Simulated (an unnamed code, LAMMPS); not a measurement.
## Site preference of N in place of O in amorphous 32Ga2O3-68GeO2 (mol %) (69 atoms)

At which site of amorphous 32Ga2O3-68GeO2 (mol %) (69 atoms) does N in place of O cost least, and what about the site decides it?

Method: Kohn-Sham DFT, revPBE, PAW (set soft_1), plane waves, in the unnamed code.

## Step 1: Set-up

The cell holds 69 atoms: 12 Ga, 13 Ge and 44 O. Cell: a = 9.383 Å, b = 9.383 Å, c = 9.383 Å, α = 90.0°, β = 90.0°, γ = 90.0°. 69 atoms (12 Fe, 13 Ge, 44 O) placed at random at 4.74 g/cm³, melted at 5000 K for 10 ps at fixed volume with the Morse and Coulomb pair potential with partial charges (Pedone, Malavasi, Menziani, Cormack and Segre, J. Phys. Chem. B 110, 11780 (2006)). Quenched from 5000 K to 300 K at 20 K/ps and fixed volume, held 5 ps, then minimised at fixed cell. Then Fe was replaced by Ga and the cell scaled by 1.006 (the potential has no terms for the new elements, so the cell is a start for a DFT relaxation).

Limits known from the start: The quench rate of 20 K/ps is orders of magnitude faster than experiment, which tends to freeze in extra defects. The starting topology of bonds comes from the classical model, and needn't be the one that DFT or experiment would give. The Brillouin zone is sampled at Γ only, in a cell whose shortest periodic width is 9 Å.

## Step 2: Single point at the start

A single point comes first, to see the forces before anything moves.

File input.yaml:

```yaml
crystal:
  lattice:
    - [9.38326, 0.0, 0.0]
    - [0.0, 9.38326, 0.0]
    - [0.0, 0.0, 9.38326]
  atoms:
    - { symbol: Ga, position: [0.69302, 0.6637, 0.27465] }
    - { symbol: Ga, position: [0.85709, 0.84626, 0.87065] }
    - { symbol: Ga, position: [0.72238, 0.9832, 0.18313] }
    - { symbol: Ga, position: [0.18359, 0.62032, 0.38655] }
    - { symbol: Ga, position: [0.50364, 0.76084, 0.98149] }
    - { symbol: Ga, position: [0.70884, 0.50958, 0.90294] }
    - { symbol: Ga, position: [0.49424, 0.17897, 0.31658] }
    - { symbol: Ga, position: [0.7556, 0.34742, 0.38025] }
    - { symbol: Ga, position: [0.96883, 0.51608, 0.61372] }
    - { symbol: Ga, position: [0.40395, 0.12853, 0.0097] }
    - { symbol: Ga, position: [0.42337, 0.20028, 0.60727] }
    - { symbol: Ga, position: [0.5073, 0.51986, 0.48674] }
    - { symbol: Ge, position: [0.40526, 0.48581, 0.12568] }
    - { symbol: Ge, position: [0.16053, 0.31137, 0.35027] }
    - { symbol: Ge, position: [0.9257, 0.85385, 0.48483] }
    - { symbol: Ge, position: [0.04934, 0.09106, 0.10094] }
    - { symbol: Ge, position: [0.92298, 0.15449, 0.64834] }
    - { symbol: Ge, position: [0.67517, 0.14704, 0.87124] }
    - { symbol: Ge, position: [0.94956, 0.55496, 0.1137] }
    - { symbol: Ge, position: [0.13964, 0.35098, 0.88085] }
    - { symbol: Ge, position: [0.32565, 0.52409, 0.73608] }
    - { symbol: Ge, position: [0.29874, 0.86534, 0.19314] }
    - { symbol: Ge, position: [0.41264, 0.88404, 0.51292] }
    - { symbol: Ge, position: [0.67856, 0.68141, 0.65731] }
    - { symbol: Ge, position: [0.23951, 0.86108, 0.81103] }
    - { symbol: O, position: [0.31598, 0.56144, 0.54122] }
    - { symbol: O, position: [0.81634, 0.56795, 0.74056] }
    - { symbol: O, position: [0.03925, 0.24285, 0.758] }
    - { symbol: O, position: [0.33958, 0.70154, 0.11907] }
    - { symbol: O, position: [0.45869, 0.29331, 0.13726] }
    - { symbol: O, position: [0.12404, 0.51069, 0.75487] }
    - { symbol: O, position: [0.80566, 0.07003, 0.76842] }
    - { symbol: O, position: [0.06077, 0.86437, 0.83526] }
    - { symbol: O, position: [0.82069, 0.84439, 0.33368] }
    - { symbol: O, position: [0.60843, 0.80954, 0.15915] }
    - { symbol: O, position: [0.31958, 0.33695, 0.71297] }
    - { symbol: O, position: [0.39971, 0.02286, 0.2088] }
    - { symbol: O, position: [0.05117, 0.2115, 0.24239] }
    - { symbol: O, position: [0.34434, 0.92756, 0.95107] }
    - { symbol: O, position: [0.26097, 0.44152, 0.26029] }
    - { symbol: O, position: [0.5516, 0.55479, 0.01403] }
    - { symbol: O, position: [0.81276, 0.48737, 0.22369] }
    - { symbol: O, position: [0.04008, 0.71191, 0.51243] }
    - { symbol: O, position: [0.5398, 0.53345, 0.70634] }
    - { symbol: O, position: [0.29731, 0.44341, 0.95899] }
    - { symbol: O, position: [0.54806, 0.32402, 0.46814] }
    - { symbol: O, position: [0.33125, 0.69955, 0.80393] }
    - { symbol: O, position: [0.18082, 0.1774, 0.98968] }
    - { symbol: O, position: [0.61274, 0.05365, 0.0139] }
    - { symbol: O, position: [0.72409, 0.31533, 0.90658] }
    - { symbol: O, position: [0.64452, 0.77531, 0.83233] }
    - { symbol: O, position: [0.83864, 0.28942, 0.55856] }
    - { symbol: O, position: [0.06029, 0.42676, 0.4502] }
    - { symbol: O, position: [0.30803, 0.814, 0.37567] }
    - { symbol: O, position: [0.51172, 0.1475, 0.78702] }
    - { symbol: O, position: [0.28866, 0.21214, 0.43109] }
    - { symbol: O, position: [0.51687, 0.54773, 0.28697] }
    - { symbol: O, position: [0.53928, 0.75482, 0.54259] }
    - { symbol: O, position: [0.50585, 0.03702, 0.48416] }
    - { symbol: O, position: [0.88925, 0.01677, 0.04932] }
    - { symbol: O, position: [0.05751, 0.64307, 0.22623] }
    - { symbol: O, position: [0.01271, 0.42273, 0.0058] }
    - { symbol: O, position: [0.72678, 0.5719, 0.48008] }
    - { symbol: O, position: [0.81205, 0.81269, 0.62505] }
    - { symbol: O, position: [0.70586, 0.16397, 0.28412] }
    - { symbol: O, position: [0.84918, 0.67252, 0.01176] }
    - { symbol: O, position: [0.30242, 0.93404, 0.65293] }
    - { symbol: O, position: [0.13726, 0.94382, 0.16509] }
    - { symbol: O, position: [0.97871, 0.02511, 0.5293] }
kpoints:
  mp_grid: { grid: [1, 1, 1] }
hamiltonian:
  xc: revpbe
  pseudopotentials: { kind: paw, paw: { folder: soft_1 } }
scf:
  occupations: { method: gaussian, width: 0.05 }
output:
  forces: true
```

The run is started by

```sh
dft run input.yaml --threads 4 --pin off --max-ram 8192MiB --backend cpu --events-out ev --progress --plain --runs-dir out
```

Numbers of over 12 decimals in the logs are rounded to 6 here.

Log:

```text
Engine: dft, x86_64-unknown-linux-gnu
Pseudopotentials: kind: paw
Pseudopotential: Ga, paw, valence charge 13, recommended cutoff 420 eV (normal), soft_1/Ga.paw
Pseudopotential: Ge, paw, valence charge 14, recommended cutoff 420 eV (normal), soft_1/Ge.paw
Pseudopotential: O, paw, valence charge 6, recommended cutoff 420 eV (normal), soft_1/O.paw
[... 5 lines on functional and potentials left out ...]
Crystal: 69 atoms, lattice volume = 826.154 Å³
Basis set: ecut = 420 eV, 16135 PW (Γ), exchange–correlation on 128×128×128 points (8 copies of the dense FFT grid, shifted against one another)
Bands: 370, of which v1, the nominal top of the filled ones, is band 301 counted from 1 (300 counted from 0)
Symmetry: 1 space group operations
Space group: P1 (ITA 1), of the structure as read, at distance tolerance 9.4e-5 Å
k-points: 1
[... 10 lines on functional and potentials left out ...]
Initial density: superposition of atomic densities (chi_scale 0.1, normalization cell, long waves kept (reshape's long-wave potential 0.48 eV rms))
Initial wavefunctions: pseudopotential atomic-orbital guess
Functional: x = revpbe(κ = 1.245, μ = 0.219515), c = pbe(β = 0.066725)
SCF iter   1: F=—  HF=-126364.598138 eV  |F-HF|=—  |Δ(HF+E_count)|=         —  Δρ=1.14e-1  dr2=6.44e1  ethr=3.10e-3  ⟨swp⟩=5.0  Hψ=1369  notcnv=0  defer=30
preconditioner: auto → Resta (q_TF=auto, 2.588 Å⁻¹)  ε∞=3.4  [insulator: Δε(μ)=1.376 eV  Ē_g=20.367 eV  σ=0.050 eV  W_gap=1.00  n_scr=250 (ndim 8)  ℏωp=31.7 eV  f_vac=0.053  D(μ)=0.00/eV (n_scr^D=0)  ε∞_Penn≈3.4]
SCF iter   2: F=—  HF=-126348.710486 eV  |F-HF|=—  |Δ(HF+E_count)|=    1.59e1  Δρ=5.01e-2  dr2=1.05e1  ethr=3.10e-3  ⟨swp⟩=2.0  Hψ=656  notcnv=0  defer=65
SCF iter   3: F=—  HF=-126346.101602 eV  |F-HF|=—  |Δ(HF+E_count)|=    2.61e0  Δρ=1.60e-2  dr2=1.77e0  ethr=1.75e-3  ⟨swp⟩=3.0  Hψ=501  notcnv=0  defer=44
automatic band count: iteration 3 solves 349 bands in place of 370: the levels show a gap, and the empty bands left out lie too high to hold charge; the band table lists the bands solved (type scf.n_extra_bands for more)
SCF iter   4: F=—  HF=-126345.953468 eV  |F-HF|=—  |Δ(HF+E_count)|=   1.48e-1  Δρ=4.52e-3  dr2=1.42e-1  ethr=2.93e-4  ⟨swp⟩=3.0  Hψ=542  notcnv=0  defer=44
SCF iter   5: F=—  HF=-126346.051350 eV  |F-HF|=—  |Δ(HF+E_count)|=   9.79e-2  Δρ=2.81e-3  dr2=5.57e-2  ethr=2.36e-5  ⟨swp⟩=2.0  Hψ=676  notcnv=0  defer=44
SCF iter   6: F=—  HF=-126346.086375 eV  |F-HF|=—  |Δ(HF+E_count)|=   3.50e-2  Δρ=9.37e-4  dr2=6.78e-3  ethr=9.25e-6  ⟨swp⟩=2.0  Hψ=545  notcnv=0  defer=44
SCF iter   7: F=—  HF=-126346.087274 eV  |F-HF|=—  |Δ(HF+E_count)|=   8.99e-4  Δρ=3.25e-4  dr2=9.40e-4  ethr=1.13e-6  ⟨swp⟩=2.0  Hψ=606  notcnv=0  defer=44
SCF iter   8: F=—  HF=-126346.089200 eV  |F-HF|=—  |Δ(HF+E_count)|=   1.93e-3  Δρ=1.86e-4  dr2=2.72e-4  ethr=1.56e-7  ⟨swp⟩=2.0  Hψ=551  notcnv=0  defer=44
SCF iter   9: F=—  HF=-126346.089479 eV  |F-HF|=—  |Δ(HF+E_count)|=   2.78e-4  Δρ=1.04e-4  dr2=8.00e-5  ethr=4.52e-8  ⟨swp⟩=2.0  Hψ=606  notcnv=0  defer=44
SCF iter  10: F=—  HF=-126346.091103 eV  |F-HF|=—  |Δ(HF+E_count)|=   1.62e-3  Δρ=2.97e-5  dr2=7.25e-6  ethr=1.33e-8  ⟨swp⟩=2.0  Hψ=525  notcnv=0  defer=44
SCF iter  11: F=—  HF=-126346.091116 eV  |F-HF|=—  |Δ(HF+E_count)|=   1.28e-5  Δρ=2.27e-5  dr2=3.80e-6  ethr=1.20e-9  ⟨swp⟩=2.0  Hψ=606  notcnv=0  defer=44
SCF iter  12: F=—  HF=-126346.091118 eV  |F-HF|=—  |Δ(HF+E_count)|=   1.79e-6  Δρ=5.04e-6  dr2=2.21e-7  ethr=6.31e-10  ⟨swp⟩=2.0  Hψ=529  notcnv=0  defer=44
SCF iter  13: F=-126346.091118 eV  HF=-126346.091118 eV  |F-HF|=2.26e-8  |Δ(HF+E_count)|=   3.76e-7  Δρ=3.57e-6  dr2=9.36e-8  ethr=1.66e-11  ⟨swp⟩=4.0  Hψ=1087  notcnv=0
SCF 1 converged in 13 iterations: F = -126346.091118 eV  dr2 = 9.36e-8
  greatest PAW one-centre occupation: 0.999 electrons in one spin orbital (limit 2), on the Ge atom at site 23 (counted from 0), in its partial waves of l = 2
SCF converged after 13 iterations
Free energy (F): -126346.091118 eV
Harris-Foulkes:  -126346.091118 eV  (|F-HF|=2.26e-8)
Internal energy: -126346.091118 eV  (E = F + TS)
E sigma→0 (E₀):  -126346.091118 eV
Fermi energy:    7.303366 eV
--- Per-component energies (eV) ---
  E_band       = -3185.222159
  E_kinetic    = 9980.908631
  E_local      = -65949.169283  (includes V_loc(G=0)·N_el)
  E_nonlocal   = 4180.530030
  E_hartree    = 32518.696862
  E_xc         = -4793.593642
  E_vxc        = -5472.158328  (∫ρ·V_xc dr)
  E_paw        = -57626.311707  (= ΣΔE_a)
  E_vpaw       = -10962.757571  (= ΣTr[D̂ρ^β])
  E_aug_tail   = 0.031589  (compensation charges beyond the density's cutoff)
  E_ewald      = -44653.733249
  E_core_change = -3.450349  (= ΣΔE_core)
  E_smearing   = -0.000000  (= −TS)
  E_closure    = -0.000000  (closes the sum)
  Σ components = -126346.091118   (vs F -126346.091118, Δ=0.00e0)
--- Forces (eV/Å), atoms counted from 1 ---
  atom   1  Ga     0.03886751    -0.48548459     0.53035014
  atom   2  Ga     0.89385907    -0.45502726    -0.24643845
  atom   3  Ga     0.46568289     0.36133880     0.13304056
  atom   4  Ga    -0.74280525    -0.93930966    -0.09654982
  atom   5  Ga    -0.33571156    -0.55695585     0.25288445
  atom   6  Ga    -0.00190789    -1.05911027    -0.21464997
  atom   7  Ga    -0.41532393     0.21654155    -0.31553014
  atom   8  Ga    -0.04031254    -0.66255774     0.37880153
  atom   9  Ga     0.77092218    -0.32575528     0.24503372
  atom  10  Ga    -0.04688908    -0.14934119     0.65317762
  atom  11  Ga     0.12763270     0.67390836     0.10256790
  atom  12  Ga    -0.40789331     0.23036384     0.13092763
  atom  13  Ge    -0.67017739    -1.12797647     0.46726406
  atom  14  Ge     0.79992858    -0.33117314    -0.36960926
[...]
atom  68  O     -1.22488987    -1.32448903     0.51735097
  atom  69  O      1.29969358     0.27351915    -0.73682583
  max |Σ_I F_I| component: 7.19e-5 eV/Å
```

It took 6.5 s on 4 threads of Intel Xeon Platinum 8375C at 2.90GHz (Ice Lake), shared host; peak memory 1.2 GiB.

Reading the cycles: dr2 is the Hartree energy of the density residual (eV), the measure of convergence; HF is the Harris–Foulkes estimate of the energy, which meets the free energy F at convergence.

The r.m.s. force at the start is 0.93 eV/Å.

## Step 3: Relaxation

With the cell held, the atoms are moved downhill towards a nearby minimum.

File input.yaml:

```yaml
crystal:
  lattice:
    - [9.38326, 0.0, 0.0]
    - [0.0, 9.38326, 0.0]
    - [0.0, 0.0, 9.38326]
  atoms:
    [... the 69 atom lines of step 2 ...]
kpoints:
  mp_grid: { grid: [1, 1, 1] }
hamiltonian:
  xc: revpbe
  pseudopotentials: { kind: paw, paw: { folder: soft_1 } }
scf:
  occupations: { method: gaussian, width: 0.05 }
output:
  forces: true
relax:
  f_tol: 0.05
  max_steps: 120
```

Log:

```text
[...]
Crystal: 69 atoms, lattice volume = 826.154 Å³
Basis set: ecut = 420 eV, 16135 PW (Γ), exchange–correlation on 128×128×128 points (8 copies of the dense FFT grid, shifted against one another)
Bands: 370, of which v1, the nominal top of the filled ones, is band 301 counted from 1 (300 counted from 0)
Symmetry: 1 space group operations
[...]
k-points: 1
[...]
SCF iter   1: F=—  HF=-126364.598138 eV  |F-HF|=—  |Δ(HF+E_count)|=         —  Δρ=1.14e-1  dr2=6.44e1  ethr=3.10e-3  ⟨swp⟩=5.0  Hψ=1369  notcnv=0  defer=30
[...]
SCF iter  10: F=-126346.091113 eV  HF=-126346.091103 eV  |F-HF|=9.95e-6  |Δ(HF+E_count)|=   3.99e-5  Δρ=2.95e-5  dr2=7.22e-6  ethr=1.04e-8  ⟨swp⟩=4.0  Hψ=1003  notcnv=0
SCF 1 converged in 10 iterations: F = -126346.091113 eV  dr2 = 7.22e-6
[...]
relax step   1: F+E_penalty+E_count = -126346.09111306 eV  Δ(F+E_penalty+E_count) = +0.000e0 eV  max|allowed force component| = 2.584e0 eV/Å  Δτ_max = 0.0000 Å  (10 SCF iters, dr2 threshold 6.25e-5 eV, accepted)
[...]
relax step   2: F+E_penalty+E_count = -126349.15832447 eV  Δ(F+E_penalty+E_count) = -3.067e0 eV  max|allowed force component| = 1.291e0 eV/Å  Δτ_max = 0.1336 Å  (7 SCF iters, dr2 threshold 1.00e-4 eV, accepted)
[...]
relax step   3: F+E_penalty+E_count = -126350.48281712 eV  Δ(F+E_penalty+E_count) = -1.324e0 eV  max|allowed force component| = 7.358e-1 eV/Å  Δτ_max = 0.1914 Å  (8 SCF iters, dr2 threshold 1.00e-4 eV, accepted)
relax step   4: F+E_penalty+E_count = -126350.92514258 eV  Δ(F+E_penalty+E_count) = -4.423e-1 eV  max|allowed force component| = 5.544e-1 eV/Å  Δτ_max = 0.2000 Å  (8 SCF iters, dr2 threshold 1.00e-4 eV, accepted)
relax step   5: F+E_penalty+E_count = -126351.13463678 eV  Δ(F+E_penalty+E_count) = -2.095e-1 eV  max|allowed force component| = 3.794e-1 eV/Å  Δτ_max = 0.2000 Å  (7 SCF iters, dr2 threshold 9.97e-5 eV, accepted)
relax step   6: F+E_penalty+E_count = -126351.30309624 eV  Δ(F+E_penalty+E_count) = -1.685e-1 eV  max|allowed force component| = 3.118e-1 eV/Å  Δτ_max = 0.1954 Å  (7 SCF iters, dr2 threshold 6.74e-5 eV, accepted)
relax step   7: F+E_penalty+E_count = -126351.42468851 eV  Δ(F+E_penalty+E_count) = -1.216e-1 eV  max|allowed force component| = 2.991e-1 eV/Å  Δτ_max = 0.2000 Å  (7 SCF iters, dr2 threshold 4.55e-5 eV, accepted)
relax step   8: F+E_penalty+E_count = -126351.44621120 eV  Δ(F+E_penalty+E_count) = -2.152e-2 eV  max|allowed force component| = 3.074e-1 eV/Å  Δτ_max = 0.2000 Å  (7 SCF iters, dr2 threshold 6.04e-5 eV, accepted)
relax step   9: F+E_penalty+E_count = -126351.45330010 eV  Δ(F+E_penalty+E_count) = -7.089e-3 eV  max|allowed force component| = 2.976e-1 eV/Å  Δτ_max = 0.0480 Å  (6 SCF iters, dr2 threshold 8.70e-5 eV, accepted)
relax step  10: F+E_penalty+E_count = -126351.46649744 eV  Δ(F+E_penalty+E_count) = -1.320e-2 eV  max|allowed force component| = 3.492e-2 eV/Å  Δτ_max = 0.0256 Å  (5 SCF iters, dr2 threshold 8.30e-5 eV, accepted)
[...]
relax step  11: F+E_penalty+E_count = -126351.46653144 eV  Δ(F+E_penalty+E_count) = -3.401e-5 eV  max|allowed force component| = 3.450e-2 eV/Å  Δτ_max = 0.0000 Å  (5 SCF iters, accepted)
SCF converged after 5 iterations
Free energy (F): -126351.466531 eV
[...]
Internal energy: -126351.466531 eV  (E = F + TS)
E sigma→0 (E₀):  -126351.466531 eV
Fermi energy:    7.289466 eV
[...]
--- Forces (eV/Å), atoms counted from 1 ---
  atom   1  Ga     0.00586954    -0.00445483    -0.01648744
  atom   2  Ga    -0.00737877     0.00049491     0.01375548
  atom   3  Ga     0.00412420     0.00715428    -0.01461485
  atom   4  Ga     0.00008117    -0.02750282    -0.01629714
  atom   5  Ga    -0.00671393    -0.01126768     0.02147526
  atom   6  Ga     0.00250034    -0.01018750    -0.00081400
  atom   7  Ga    -0.01321823     0.00162399    -0.01571136
  atom   8  Ga     0.00592681     0.00098439    -0.00185224
  atom   9  Ga     0.00409978     0.00091729    -0.00242733
  atom  10  Ga    -0.00623992     0.00864055     0.00526749
  atom  11  Ga     0.01101641     0.00862758     0.00452347
  atom  12  Ga    -0.01118819     0.00677427    -0.00246250
  atom  13  Ge     0.01572269     0.01752253     0.01611166
  atom  14  Ge    -0.00737214     0.01076501    -0.01948255
[...]
atom  68  O      0.01093875     0.00427663     0.00411670
  atom  69  O      0.00822898     0.00318026    -0.00823391
  max |Σ_I F_I| component: 4.45e-5 eV/Å
--- Relaxed structure (11 steps of the walk, 11 accepted, 0 SCFs on fresh bases) ---
  F+E_penalty+E_count = -126351.46653144 eV   max|allowed force component| = 3.450e-2 eV/Å
  atoms:
    - { symbol: Ga, position: [0.696537, 0.666406, 0.280292] }
    - { symbol: Ga, position: [0.879820, 0.752052, 0.838199] }
    - { symbol: Ga, position: [0.742063, 0.987340, 0.174313] }
    - { symbol: Ga, position: [0.170127, 0.625074, 0.387946] }
[...]
- { symbol: O, position: [0.984423, 0.030415, 0.521269] }
```

Wall time 45 s (4 threads); peak memory 1.2 GiB; 2.7 min of CPU time.

The relaxation converged after 11 steps, 5.38 eV below its start, with a largest force component of 0.034 eV/Å.

(Continued in part 2 of 3.)

[Logs are printed without paths, hosts, clocks, repeated set-up lines and the standing remarks that a program may print on its own settings, such as how far it seeks lower states.]

[Hosts, paths, dates, database ids (printed as entryN), source tags and the programs' standing remarks are cut or masked in the printed files.]
